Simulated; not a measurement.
# Collinear magnetic orders of GdS

A self-consistent run ends on one state, which hangs on the start. Several orders of GdS are therefore started and their energies compared.

Calculated with an electronic-structure code; PBEsol with U = 4.8 eV on Gd f; plane-wave spin-polarised DFT, collinear, default PAW files, self-consistent single point.

Report form: the programs' logs are mostly left out.

In doubt: couplings from runs with rigid moments are approximate, which bears on exchange couplings and what follows from them.

**1. The starting structure**

It takes space group Fm-3m (No. 225, cubic). The conventional cell has a = 5.591 Å, b = 5.591 Å, c = 5.591 Å, α = 90.00°, β = 90.00°, γ = 90.00°. Gd has 6 S at 2.80 Å nearest. S has 6 Gd at 2.80 Å nearest. Farther neighbours and most contacts between anions are not listed.

**2. Order 1, typed as ferro +**

The first start has every moment pointing the same way.

File input.yaml:

```yaml
crystal:
  lattice:
    - [0.0, 2.7955983963, 2.7955983963]
    - [2.7955983963, 0.0, 2.7955983963]
    - [2.7955983963, 2.7955983963, 0.0]
  atoms:
    - { symbol: Gd, position: [0.0, 0.0, 0.0], spin: 7.0 }
    - { symbol: S, position: [0.5, 0.5, 0.5] }
magnetization:
  spin_polarized: true
kpoints:
  mp_grid: { grid: [8, 8, 8] }
hamiltonian:
  xc: pbesol
  hubbard: { sites: [{ species: Gd, l: f, u_eff: 4.8 }] }
scf:
  occupations: { method: fermi_dirac, width: 0.02 }
  lower_state_search: "off"
checkpoint:
  write: ground.run
  compress: false
  write_wavefunctions: false
  write_every: 100000
```

Run with:

```console
$ dft run input.yaml --threads 2 --pin off --max-ram 5120MiB --backend cpu --events-out ev --progress --plain --runs-dir out
```

Elapsed: 3.3 s, on 2 threads of Arm Neoverse V1, shared host; peak memory 0.34 GiB.

Site moment by atom:

| atom | site moment (μB) |
| --- | --- |
| Gd1 | 7.02 |
| S2 | -0.03 |

The run ends ferromagnetic, with moments up to 7.02 μB.

**3. Run 2 (antiferro q=(0,1/2,1/2) +−)**

Wavevectors q are in fractions of the reciprocal vectors of the first cell as typed.

Now an order with opposed moments, at the same cutoff and smearing.

This order needs a doubled cell of 4 atoms.

input.yaml, the sections that differ from step 2:

```yaml
crystal:
  lattice:
    - [0.0, 2.7955983963, 2.7955983963]
    - [5.5911967926, 0.0, 5.5911967926]
    - [5.5911967926, 2.7955983963, 2.7955983963]
  atoms:
    - { symbol: Gd, position: [0.0, 0.0, 0.0], spin: 7.0 }
    - { symbol: Gd, position: [0.0, 0.5, 0.0], spin: -7.0 }
    - { symbol: S, position: [0.5, 0.0, 0.5] }
    - { symbol: S, position: [0.5, 0.5, 0.5] }
kpoints:
  mp_grid: { grid: [8, 4, 8] }
# magnetization, hamiltonian, scf, checkpoint: as in step 2
```

It took 6.2 s on 2 threads; peak memory 0.55 GiB.

Site moment by atom:

| atom | site moment (μB) |
| --- | --- |
| Gd1 | 7.02 |
| Gd2 | -7.02 |
| S3 | 0.01 |
| S4 | -0.01 |

The run ends antiferromagnetic, with moments up to 7.02 μB, 3.57 meV an atom below the first run in free energy.

**4. Run 3 (antiferro q=(0,0,1/2) +−)**

The density is converged from the given moments; the state reached depends on that start.

The cell is doubled to 4 atoms to hold this order.

This run holds the same structure in another cell (b 7.907 → 3.954 Å, c 6.848 → 7.907 Å, α 30.0 → 60.0°, β 54.7 → 60.0°).

input.yaml, the sections that differ from step 3:

```yaml
crystal:
  lattice:
    - [0.0, 2.7955983963, 2.7955983963]
    - [2.7955983963, 0.0, 2.7955983963]
    - [5.5911967926, 5.5911967926, 0.0]
  atoms:
    - { symbol: Gd, position: [0.0, 0.0, 0.0], spin: 7.0 }
    - { symbol: Gd, position: [0.0, 0.0, 0.5], spin: -7.0 }
    - { symbol: S, position: [0.5, 0.5, 0.25] }
    - { symbol: S, position: [0.5, 0.5, 0.75] }
kpoints:
  mp_grid: { grid: [8, 8, 4] }
# magnetization, hamiltonian, scf, checkpoint: as in step 3
```

Run time: 8.3 s. Hardware: 2 threads; peak memory 0.51 GiB.

Site moment by atom:

| atom | site moment (μB) |
| --- | --- |
| Gd1 | 7.05 |
| Gd2 | -7.05 |
| S3 | 0.00 |
| S4 | 0.00 |

The run ends antiferromagnetic, with moments up to 7.05 μB, 13.3 meV an atom below the first run in free energy.

**5. Ranking**

Lowest of the starts tried; no proof of the ground state. Ranking, by row:

| typed order | final state | order kept | energy over the lowest (meV an atom) | energy (meV a magnetic atom) | largest moment (μB) | net moment (μB a cell) | atoms |
| --- | --- | --- | --- | --- | --- | --- | --- |
| antiferro q=(0,0,1/2) +- | antiferromagnetic | yes | 0 | 0 | 7.053 | 0 | 4 |
| antiferro q=(0,1/2,1/2) +- | antiferromagnetic | yes | 9.769 | 19.54 | 7.018 | 0 | 4 |
| ferro + | ferromagnetic | yes | 13.34 | 26.69 | 7.02 | 7.154 | 2 |

**6. Against a Heisenberg model**

Couplings from a run on the lowest state (rigid moments), the nearest shells, then any above a tenth of the largest J:

| pair | distance (Å) | mean J (meV) | range within the shell (meV) |
| --- | --- | --- | --- |
| Gd–Gd | 3.95 | -0.844 | 0.055 |
| Gd–Gd | 5.59 | -1.55 | 0 |
| Gd–Gd | 6.85 | 0.338 | 0.16 |
| Gd–Gd | 7.91 | 0.0407 | 0.044 |
| Gd–Gd | 8.84 | 0.188 | 0.0071 |
| Gd–Gd | 9.68 | -0.0180 | 0.062 |
| Gd–Gd | 10.46 | -0.0427 | 0.076 |

With E = −Σ J e·e over ordered pairs, summed pair by pair out to 11.18 Å, the orders cost (meV a magnetic atom):

| typed order | self-consistent | from the couplings |
| --- | --- | --- |
| antiferro q=(0,0,1/2) +- | 0.0 | 0.0 |
| antiferro q=(0,1/2,1/2) +- | 19.5 | 19.1 |
| ferro + | 26.7 | 18.5 |

**7. Outcome**

```json
{"lowest state found": "antiferromagnetic (typed antiferro q=(0,0,1/2) +−)", "largest site moment in that state": "7.05 μB", "net moment a cell in that state": "0 μB", "next state": "antiferromagnetic, 19.5 meV a magnetic atom higher"}
```

In words: Of the runs that finished, the antiferromagnetic state from the start «antiferro q=(0,0,1/2) +−» lies lowest, with moments up to 7.05 μB, 20 meV a magnetic atom below the next, another antiferromagnetic state. The moments on Gd change by no more than 1 % between the orders, so they keep their size. A coupling run on the lowest state with moments reads a negative rotation (-0.38 meV a cell at q = (0.00, -0.50, 0.00) of its cell, a point of a coarse mesh), so another order, collinear or not, may lie lower; for orders in the ranking the self-consistent energies outweigh this reading. The couplings rank the orders otherwise than the self-consistent runs; why was not tested.

To bear in mind: Only free energies at a smearing of 0.02 eV are compared; with states at the Fermi level the differences shift at zero width. Only 3 distinct end states were reached, which is no proof of the ground state: further patterns and wavevectors are not in the ranking. The cell is a computed entry of a database, at its computed volume; whether it is the phase that this substance takes at low temperature was not checked, so the results belong to this structure alone. The program's own search for lower states was off in the run that this rests on. The 4f shell is half filled, so it carries no orbital moment to first order.

[Logs and program files are shortened in this print: banners, set-up blocks, solver, clock and traceback lines can be left out without a mark of their own.]

[Logs are printed without paths, hosts, clocks, repeated set-up lines and the standing remarks that a program may print on its own settings, such as how far it seeks lower states.]

[Hosts, paths, dates, database ids (printed as entryN), source tags and the programs' standing remarks are cut or masked in the printed files.]

[Where a cell is said to come from a database of computed structures, the database is the Materials Project.]
